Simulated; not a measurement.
**Cost against accuracy in the optics of AlRu**

How far do the settings move the optical read-outs of AlRu?

Calculated with an electronic-structure code; DFT, PBE, plane-wave PAW, default files, scalar-relativistic, independent-particle optical response without local fields.

## (1) The starting structure

Symmetry: Pm-3m, No. 221, cubic system. Conventional cell: a = 2.992 Å, b = 2.992 Å, c = 2.992 Å, α = 90.00°, β = 90.00°, γ = 90.00°. Ru has 8 Al at 2.59 Å nearest. Nearest to Al lie 8 Ru at 2.59 Å. Farther neighbours are not listed.

Coordinates:

```cif
data_structure
_symmetry_space_group_name_H-M 'Pm-3m'
_symmetry_Int_Tables_number 221
_cell_length_a 2.9916
_cell_length_b 2.9916
_cell_length_c 2.9916
_cell_angle_alpha 90.000
_cell_angle_beta 90.000
_cell_angle_gamma 90.000
_cell_volume 26.77
loop_
_atom_site_label
_atom_site_type_symbol
_atom_site_symmetry_multiplicity
_atom_site_Wyckoff_symbol
_atom_site_fract_x
_atom_site_fract_y
_atom_site_fract_z
_atom_site_occupancy
Ru1 Ru 1 b 0.50000 0.50000 0.50000 1
Al1 Al 1 a 0.00000 0.00000 0.00000 1
```

## (2) Spectrum

The spectrum is a sum over vertical transitions between filled and empty bands at the fixed density, so many empty bands are needed.

input.yaml reads:

```yaml
crystal:
  lattice:
    - [2.9916, 0.0, 0.0]
    - [0.0, 2.9916, 0.0]
    - [0.0, 0.0, 2.9916]
  atoms:
    - { symbol: Ru, position: [0.5, 0.5, 0.5] }
    - { symbol: Al, position: [0.0, 0.0, 0.0] }
kpoints:
  mp_grid: { grid: [10, 10, 10] }
scf:
  occupations: { method: fermi_dirac, width: 0.05 }
hamiltonian:
  xc: pbe
  pseudopotentials: { kind: paw }
output:
  optics:
    e_range: [0, 20]
    de: 0.05
    sigma: 0.15
    drude_damping: 0.1
    nscf_kmesh: { grid: [12, 12, 12] }
    bands: { spectra_wanted_up_to: 20 }
```

Command:

```bash
> dft run input.yaml --threads 4 --pin off --max-ram 8192MiB --backend cpu --events-out ev --progress --plain --runs-dir out
```

Numbers of over 12 decimals in the logs are rounded to 6 here.

What it wrote:

```text
[...]
Crystal: 2 atoms, lattice volume = 26.774 Å³
Basis set: ecut = 420 eV, 485 PW (Γ)
Bands: 14, of which v1, the nominal top of the filled ones, is band 10 counted from 1 (9 counted from 0)
[...]
Space group: Pm-3m (ITA 221), of the structure as read, at distance tolerance 3.0e-5 Å
k-points: 56 of 1000
[...]
SCF 1 converged in 7 iterations: F = -6417.475181 eV  dr2 = 4.39e-12
[...]
SCF converged after 7 iterations
Free energy (F): -6417.475181 eV
[...]
Fermi energy:    16.131500 eV
[...]
(head of the table of spectra)
# intraband_term = drude
# n_periodic_directions = 3
# eps1_interband_at_0(xx yy zz xy xz yz) = 101.222319 101.222319 101.222319 -0.000000 0.000000 -0.000000
# eps1_interband_at_0_completed(xx yy zz) = 101.288809 101.288809 101.288809
# k_sum = mesh_cells
# eps2_relative_error = 0.0005
# drude_weight_relative_error = 0.0066
# eps1_interband_at_0_relative_error = 0.0037
# f_sum_interband_n_eff(xx yy zz) = 12.696288 12.696288 12.696288
# f_sum_interband_n_eff_momentum_only(xx yy zz) = 9.711081 9.711081 9.711081
# fermi_ev = 16.113462
# fermi_mp_grid = 12 12 12
# fermi_mp_shift = 0 0 0
# occupation_method = fermi_dirac
# smearing_width_ev = 5e-2
# drude_damping_ev = 1e-1
# drude_plasma_energy_squared_ev2(xx yy zz xy xz yz) = 60.047287 60.047287 60.047287 -0.000000 -0.000000 0.000000
# drude_plasma_energy_ev(xx yy zz) = 7.749018 7.749018 7.749018
# f_sum_intraband_n_eff(xx yy zz) = 1.165975 1.165975 1.165975
# f_sum_n_eff(xx yy zz) = 13.862263 13.862263 13.862263 of n_electrons = 19.000000
```

Run time: 7.7 s. Hardware: 4 threads of Intel Xeon 6975P-C (Granite Rapids), shared host; peak memory 1.1 GiB; 28 s of CPU time.

Numbers from this step:

* main peak of the optical conductivity above 1 eV, first axis: 9.021 eV
* Drude plasma energy, first axis: 7.749 eV
* bands summed: 28
* spectra valid up to: 29.46 eV
* program's estimate of the k-sum error in Im epsilon: 0.05 %
* electrons in the f-sum: 13.86

The Im ε, any direction has structure finer than the step of the table below, so its rows give means over 1 eV, whole bins alone (the curve runs from 0.3 to 20 eV). Peaks (eV: height): 3.8: 12.5, 6.6: 10.8, 9.0: 11.1.

Im ε, any direction against photon energy; means over each step:

| photon energy (eV) | Im ε, any direction |
| --- | --- |
| 1 | 14.0 |
| 2 | 4.80 |
| 3 | 11.3 |
| 4 | 10.7 |
| 5 | 4.49 |
| 6 | 4.88 |
| 7 | 7.92 |
| 8 | 8.79 |
| 9 | 10.3 |
| 10 | 6.61 |
| 11 | 4.12 |
| 12 | 2.70 |
| 13 | 1.79 |
| 14 | 1.86 |
| 15 | 1.36 |
| 16 | 1.11 |
| 17 | 0.878 |
| 18 | 0.830 |
| 19 | 0.835 |

## (3) Functional LDA

The cell stays as it is, so only the potential changes with the functional.

This step: DFT, LDA, plane-wave PAW, default files, scalar-relativistic, independent-particle optical response without local fields.

Edit input.yaml of step 2 so:

```diff
@@ -13,3 +13,3 @@
 hamiltonian:
-  xc: pbe
+  xc: lda
   pseudopotentials: { kind: paw }
```

What it wrote:

```text
[...]
Crystal: 2 atoms, lattice volume = 26.774 Å³
Basis set: ecut = 420 eV, 485 PW (Γ)
Bands: 14, of which v1, the nominal top of the filled ones, is band 10 counted from 1 (9 counted from 0)
[...]
k-points: 56 of 1000
[...]
SCF 1 converged in 7 iterations: F = -6272.444439 eV  dr2 = 3.09e-12
[...]
SCF converged after 7 iterations
Free energy (F): -6272.444439 eV
[...]
Fermi energy:    15.849418 eV
[...]
(head of the table of spectra)
# intraband_term = drude
# n_periodic_directions = 3
[...]
# eps1_interband_at_0_completed(xx yy zz) = 100.932411 100.932411 100.932411
# k_sum = mesh_cells
# eps2_relative_error = 0.0004
# drude_weight_relative_error = 0.0086
# eps1_interband_at_0_relative_error = 0.0037
# f_sum_interband_n_eff(xx yy zz) = 12.698499 12.698499 12.698499
# f_sum_interband_n_eff_momentum_only(xx yy zz) = 9.733088 9.733088 9.733088
# fermi_ev = 15.829479
# fermi_mp_grid = 12 12 12
# fermi_mp_shift = 0 0 0
# occupation_method = fermi_dirac
# smearing_width_ev = 5e-2
# drude_damping_ev = 1e-1
[...]
# drude_plasma_energy_ev(xx yy zz) = 7.767269 7.767269 7.767269
# f_sum_intraband_n_eff(xx yy zz) = 1.171474 1.171474 1.171474
# f_sum_n_eff(xx yy zz) = 13.869974 13.869974 13.869974 of n_electrons = 19.000000
```

It took 7.8 s on 4 threads; peak memory 1.1 GiB.

This step gave:

```
main peak of the optical conductivity above 1 eV, first axis : 9.076 eV
Drude plasma energy, first axis                              : 7.767 eV
spectra valid up to                                          : 29.41 eV
program's estimate of the k-sum error in Im epsilon          : 0.04 %
electrons in the f-sum                                       : 13.87
```

The Im ε has structure finer than the step of the table below, so its rows give means over 0.5 eV, whole bins alone (the curve runs from 0.3 to 20 eV). Peaks (eV: height): base run 3.80: 12.5, 6.60: 10.8, 9.00: 11.1; functional LDA 3.80: 12.6, 6.60: 10.8, 9.05: 10.5.

The runs together. Im ε against photon energy; means over each step:

| photon energy (eV) | base run | functional LDA |
| --- | --- | --- |
| 1.0 | 8.99 | 9.16 |
| 1.5 | 3.14 | 3.25 |
| 2.0 | 4.27 | 4.53 |
| 2.5 | 9.27 | 9.71 |
| 3.0 | 11.8 | 11.9 |
| 3.5 | 11.3 | 11.6 |
| 4.0 | 11.4 | 11.3 |
| 4.5 | 7.23 | 7.10 |
| 5.0 | 4.27 | 4.21 |
| 5.5 | 3.25 | 3.34 |
| 6.0 | 4.30 | 4.55 |
| 6.5 | 9.04 | 9.28 |
| 7.0 | 7.39 | 7.42 |
| 7.5 | 6.68 | 6.98 |
| 8.0 | 9.01 | 9.12 |
| 8.5 | 10.5 | 10.2 |
| 9.0 | 10.8 | 10.3 |
| 9.5 | 7.90 | 7.80 |
| 10.0 | 6.50 | 6.24 |
| 10.5 | 5.92 | 6.07 |
| 11.0 | 3.89 | 3.94 |
| 11.5 | 3.13 | 3.19 |
| 12.0 | 2.74 | 2.68 |
| 12.5 | 2.13 | 2.04 |
| 13.0 | 1.72 | 1.73 |
| 13.5 | 1.90 | 1.94 |
| 14.0 | 1.90 | 1.88 |
| 14.5 | 1.58 | 1.56 |
| 15.0 | 1.35 | 1.33 |
| 15.5 | 1.19 | 1.18 |
| 16.0 | 1.12 | 1.10 |
| 16.5 | 1.04 | 1.03 |
| 17.0 | 0.873 | 0.850 |
| 17.5 | 0.746 | 0.750 |
| 18.0 | 0.843 | 0.846 |
| 18.5 | 0.876 | 0.867 |
| 19.0 | 0.832 | 0.820 |
| 19.5 | 0.810 | 0.807 |

The conductivity's main peak above 1 eV goes from 9.02 to 9.08 eV and the Drude plasma energy along the first axis goes from 7.75 to 7.77 eV, at about the same cost.

## (4) Functional r2SCAN

The geometry of step 2 again, with the functional and the cutoff changed.

One rung up from the GGA: a meta-GGA.

This step: DFT, r2SCAN, plane-wave PAW, default files, scalar-relativistic, independent-particle optical response without local fields.

Edit input.yaml of step 3 so:

```diff
@@ -13,3 +13,3 @@
 hamiltonian:
-  xc: lda
+  xc: r2scan
   pseudopotentials: { kind: paw }
```

Total energies of two functionals don't compare. The cutoff isn't typed and follows the default for these files.

What it wrote:

```text
[...]
Crystal: 2 atoms, lattice volume = 26.774 Å³
Basis set: ecut = 500 eV, 691 PW (Γ), exchange–correlation on 96×96×96 points (64 copies of the dense FFT grid, shifted against one another)
Bands: 14, of which v1, the nominal top of the filled ones, is band 10 counted from 1 (9 counted from 0)
[...]
k-points: 56 of 1000
[...]
SCF 1 converged in 8 iterations: F = -6432.554199 eV  dr2 = 9.17e-12
[...]
SCF converged after 8 iterations
Free energy (F): -6432.554199 eV
[...]
Fermi energy:    15.969436 eV
[...]
(head of the table of spectra)
# intraband_term = drude
# n_periodic_directions = 3
[...]
# eps1_interband_at_0_completed(xx yy zz) = 106.408623 106.408623 106.408623
# k_sum = mesh_cells
# eps2_relative_error = 0.0005
# drude_weight_relative_error = 0.0074
# eps1_interband_at_0_relative_error = 0.0037
# f_sum_interband_n_eff(xx yy zz) = 13.357167 13.357167 13.357167
# f_sum_interband_n_eff_momentum_only(xx yy zz) = 9.293374 9.293374 9.293374
# fermi_ev = 15.956166
# fermi_mp_grid = 12 12 12
# fermi_mp_shift = 0 0 0
# occupation_method = fermi_dirac
# smearing_width_ev = 5e-2
# drude_damping_ev = 1e-1
[...]
# drude_plasma_energy_ev(xx yy zz) = 7.948642 7.948642 7.948642
# f_sum_intraband_n_eff(xx yy zz) = 1.226823 1.226823 1.226823
# f_sum_n_eff(xx yy zz) = 14.583989 14.583989 14.583989 of n_electrons = 19.000000
```

Run time: 9.5 s. Hardware: 4 threads; peak memory 1.2 GiB.

This step gave:

- main peak of the optical conductivity above 1 eV, first axis: 9.460 eV
- Drude plasma energy, first axis: 7.949 eV
- spectra valid up to: 30.84 eV
- program's estimate of the k-sum error in Im epsilon: 0.05 %
- electrons in the f-sum: 14.58

The Im ε has structure finer than the step of the table below, so its rows give means over 0.5 eV, whole bins alone (the curve runs from 0.3 to 20 eV). Peaks (eV: height): base run 3.80: 12.5, 6.60: 10.8, 9.00: 11.1; functional r2SCAN 4.15: 11.7, 7.05: 10.4, 9.45: 12.0.

The runs together. Table of Im ε by photon energy; means over each step:

| photon energy (eV) | base run | functional r2SCAN |
| --- | --- | --- |
| 1.0 | 8.99 | 8.97 |
| 1.5 | 3.14 | 2.94 |
| 2.0 | 4.27 | 2.95 |
| 2.5 | 9.27 | 6.26 |
| 3.0 | 11.8 | 10.6 |
| 3.5 | 11.3 | 10.3 |
| 4.0 | 11.4 | 11.0 |
| 4.5 | 7.23 | 9.29 |
| 5.0 | 4.27 | 5.56 |
| 5.5 | 3.25 | 3.49 |
| 6.0 | 4.30 | 3.29 |
| 6.5 | 9.04 | 4.27 |
| 7.0 | 7.39 | 9.21 |
| 7.5 | 6.68 | 6.48 |
| 8.0 | 9.01 | 5.77 |
| 8.5 | 10.5 | 7.93 |
| 9.0 | 10.8 | 9.76 |
| 9.5 | 7.90 | 11.4 |
| 10.0 | 6.50 | 8.15 |
| 10.5 | 5.92 | 6.87 |
| 11.0 | 3.89 | 5.66 |
| 11.5 | 3.13 | 3.92 |
| 12.0 | 2.74 | 3.08 |
| 12.5 | 2.13 | 2.69 |
| 13.0 | 1.72 | 2.42 |
| 13.5 | 1.90 | 1.83 |
| 14.0 | 1.90 | 1.60 |
| 14.5 | 1.58 | 1.85 |
| 15.0 | 1.35 | 1.72 |
| 15.5 | 1.19 | 1.45 |
| 16.0 | 1.12 | 1.27 |
| 16.5 | 1.04 | 1.12 |
| 17.0 | 0.873 | 1.05 |
| 17.5 | 0.746 | 0.999 |
| 18.0 | 0.843 | 0.843 |
| 18.5 | 0.876 | 0.731 |
| 19.0 | 0.832 | 0.827 |
| 19.5 | 0.810 | 0.874 |

The conductivity's main peak above 1 eV goes from 9.02 to 9.46 eV and the Drude plasma energy along the first axis goes from 7.75 to 7.95 eV, at about the same cost.

## (5) Spin-orbit coupling

Spin-orbit coupling splits p, d and f bands, most on heavy atoms, and doubles the states to solve for.

This step: DFT, PBE, plane-wave PAW, default files, with spin-orbit coupling, independent-particle optical response without local fields.

Edit input.yaml of step 4 so:

```diff
@@ -13,4 +13,7 @@
 hamiltonian:
-  xc: r2scan
-  pseudopotentials: { kind: paw }
+  xc: pbe
+  pseudopotentials: { kind: paw_fr }
+magnetization:
+  noncollinear: true
+  spin_orbit: true
 output:
```

What it wrote:

```text
[...]
Crystal: 2 atoms, lattice volume = 26.774 Å³
Basis set: ecut = 420 eV, 485 PW (Γ)
Bands: 28, of which v1, the nominal top of the filled ones, is band 19 counted from 1 (18 counted from 0)
[...]
k-points: 56 of 1000
[...]
SCF 1 converged in 10 iterations: F = -6419.046355 eV  dr2 = 1.52e-12
[...]
SCF converged after 10 iterations
Magnetization: |M| = 0.0000 μB,  M = (+0.0000, +0.0000, +0.0000) μB
[...]
Free energy (F): -6419.046355 eV
[...]
Fermi energy:    16.140064 eV
[...]
(head of the table of spectra)
# intraband_term = drude
# n_periodic_directions = 3
[...]
# eps1_interband_at_0_completed(xx yy zz) = 89.682019 89.682019 89.682019
# k_sum = mesh_cells
# eps2_relative_error = 0.0005
# drude_weight_relative_error = 0.0065
# eps1_interband_at_0_relative_error = 0.0037
# f_sum_interband_n_eff(xx yy zz) = 12.472299 12.472299 12.472299
# f_sum_interband_n_eff_momentum_only(xx yy zz) = 9.569035 9.569035 9.569035
# fermi_ev = 16.122137
# fermi_mp_grid = 12 12 12
# fermi_mp_shift = 0 0 0
# occupation_method = fermi_dirac
# smearing_width_ev = 5e-2
# drude_damping_ev = 1e-1
[...]
# drude_plasma_energy_ev(xx yy zz) = 7.614017 7.614017 7.614017
# f_sum_intraband_n_eff(xx yy zz) = 1.125703 1.125703 1.125703
# f_sum_n_eff(xx yy zz) = 13.598002 13.598002 13.598002 of n_electrons = 19.000000
```

The job ended after 51 s (4 threads; peak memory 1.7 GiB; 3.3 min of CPU time).

Read-outs, printed or worked out from the files:

```
main peak of the optical conductivity above 1 eV, first axis : 8.975 eV
Drude plasma energy, first axis                              : 7.614 eV
bands summed                                                 : 54
spectra valid up to                                          : 27.09 eV
electrons in the f-sum                                       : 13.60
```

The Im ε has structure finer than the step of the table below, so its rows give means over 0.5 eV, whole bins alone (the curve runs from 0.3 to 20 eV). Peaks (eV: height): base run 3.80: 12.5, 6.60: 10.8, 9.00: 11.1; spin-orbit coupling 3.80: 12.2, 6.65: 10.8, 8.95: 11.2.

The runs together. Table of Im ε by photon energy; means over each step:

| photon energy (eV) | base run | spin-orbit coupling |
| --- | --- | --- |
| 1.0 | 8.99 | 9.77 |
| 1.5 | 3.14 | 3.32 |
| 2.0 | 4.27 | 4.38 |
| 2.5 | 9.27 | 9.44 |
| 3.0 | 11.8 | 11.7 |
| 3.5 | 11.3 | 11.4 |
| 4.0 | 11.4 | 11.4 |
| 4.5 | 7.23 | 7.30 |
| 5.0 | 4.27 | 4.30 |
| 5.5 | 3.25 | 3.32 |
| 6.0 | 4.30 | 4.33 |
| 6.5 | 9.04 | 8.98 |
| 7.0 | 7.39 | 7.44 |
| 7.5 | 6.68 | 6.68 |
| 8.0 | 9.01 | 8.98 |
| 8.5 | 10.5 | 10.5 |
| 9.0 | 10.8 | 10.8 |
| 9.5 | 7.90 | 7.92 |
| 10.0 | 6.50 | 6.47 |
| 10.5 | 5.92 | 5.94 |
| 11.0 | 3.89 | 3.90 |
| 11.5 | 3.13 | 3.13 |
| 12.0 | 2.74 | 2.72 |
| 12.5 | 2.13 | 2.13 |
| 13.0 | 1.72 | 1.73 |
| 13.5 | 1.90 | 1.90 |
| 14.0 | 1.90 | 1.90 |
| 14.5 | 1.58 | 1.58 |
| 15.0 | 1.35 | 1.35 |
| 15.5 | 1.19 | 1.19 |
| 16.0 | 1.12 | 1.11 |
| 16.5 | 1.04 | 1.04 |
| 17.0 | 0.873 | 0.874 |
| 17.5 | 0.746 | 0.747 |
| 18.0 | 0.843 | 0.841 |
| 18.5 | 0.876 | 0.867 |
| 19.0 | 0.832 | 0.835 |
| 19.5 | 0.810 | 0.814 |

The conductivity's main peak above 1 eV goes from 9.02 to 8.98 eV and the Drude plasma energy along the first axis goes from 7.75 to 7.61 eV, at 6.6 times the base run's time.

## (6) Runs side by side

Times are for 4 threads of Intel Xeon 6975P-C (Granite Rapids), shared host. The series side by side:

| no. | run | Drude plasma energy, first axis (eV) | main peak of the optical conductivity above 1 eV, first axis (eV) | time | memory (GiB) |
| --- | --- | --- | --- | --- | --- |
| 1 | spectrum | 7.749 | 9.021 | 7.7 s | 1.1 |
| 2 | functional LDA | 7.767 | 9.076 | 7.8 s | 1.1 |
| 3 | functional r2SCAN | 7.949 | 9.460 | 9.5 s | 1.2 |
| 4 | spin-orbit coupling | 7.614 | 8.975 | 51 s | 1.7 |

## (7) Summary of results

- main peak of the optical conductivity above 1 eV, first axis: 9.02 eV
- Drude plasma energy, first axis: 7.75 eV

The Drude plasma energy along the first axis moves most in “functional r2SCAN” (+3 %) and “spin-orbit coupling” (-2 %). It changes by under 1 % in “functional LDA”. Along x the bare Drude plasma energy is 7.7 eV; Re ε first rises through zero at 2.04 eV, far lower, because interband transitions screen the carriers. Im ε is 4.3 there, so the loss peak at that energy is weak. Across the runs of step 6 the Drude plasma energy, first axis runs from 7.61 eV (spin-orbit coupling) to 7.95 eV (functional r2SCAN), while the wall time spans a factor of 6.6. In the base run ε includes the program's bounded estimate of what the bands above those summed add. The carriers' damping of 0.1 eV is typed, not computed; at 0.8 eV the carriers give 77 % of Im ε along the first axis; the rest comes from the sum over bands, which at low energy also holds close bands and the noise of the mesh. The Fermi-Dirac width of 0.05 eV acts as an electron temperature of 580 K in the carriers' term.

[Logs are printed without paths, hosts, clocks, repeated set-up lines and the standing remarks that a program may print on its own settings, such as how far it seeks lower states.]

[Hosts, paths, dates, database ids (printed as entryN), source tags and the programs' standing remarks are cut or masked in the printed files.]
